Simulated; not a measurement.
## BeS (F-43m): how ε∞ follows the gap

The empty bands of BeS (F-43m) are shifted up rigidly by Δ, and ε∞ is computed for each shift.

The structure is cubic, space group F-43m (No. 216). The conventional cell has a = 4.850 Å, b = 4.850 Å, c = 4.850 Å, α = 90.00°, β = 90.00°, γ = 90.00°. S on site c has 4 Be at 2.10 Å as nearest neighbours. Be on site a has 4 S at 2.10 Å as nearest neighbours.

Method: PBEsol, independent particles, k-mesh 8×8×8 with interpolation inside its cells, Gaussian parameter 0.1 eV.

Launch of the response step: `dft run input.yaml --threads 4 --pin off --max-ram 8192MiB --backend cpu --events-out ev --progress --plain --runs-dir out`. The series took 26 s in all, on 4 threads of Intel(R) Xeon(R) Processor @ 2.50GHz (Skylake/Cascade Lake), on a shared host.

| Δ (eV) | ε∞ |
| --- | --- |
| 0.00 | ? |
| 0.40 | 5.629 |
| 0.80 | 5.407 |
| 1.20 | 5.205 |
| 1.60 | 5.022 |
| 2.00 | 4.854 |

With one effective transition at E₀ and fixed dipole strength, ε∞ − 1 = A/(E₀ + Δ), so 1/(ε∞ − 1) is linear in Δ.

Working, on the rows shown:

| x = Δ (eV) | y = 1/(ε∞ − 1) |
| --- | --- |
| 0.4 | 0.216029 |
| 0.8 | 0.226912 |
| 1.2 | 0.237812 |
| 1.6 | 0.248633 |
| 2 | 0.259471 |

Means: x̄ = 1.2, ȳ = 0.23777. Σ(x − x̄)(y − ȳ) = 0.04344, Σ(x − x̄)² = 1.6. Slope = 0.04344 / 1.6 = 0.02715; intercept = ȳ − slope · x̄ = 0.20519. Turned back into ε∞, the line misses the rows shown by at most 0.00072.

Q: Fill in the last column of the withheld row.

A: At x = 0 the line gives y = 0.20519, that is 5.874. The run gave 5.876, so the extrapolation is off by 0.0025, 0.2 % of the range in the table.

Refitted with all rows, the slope is 0.02719 and the intercept 0.20514. These give E₀ = intercept/slope = 7.5 eV. Over the first step ε∞ falls by 11 % per eV. The cell comes from an older database entry, whose edges can be off by a per cent or so. Excitons are left out and so are local fields; PBEsol gaps are as a rule too small.
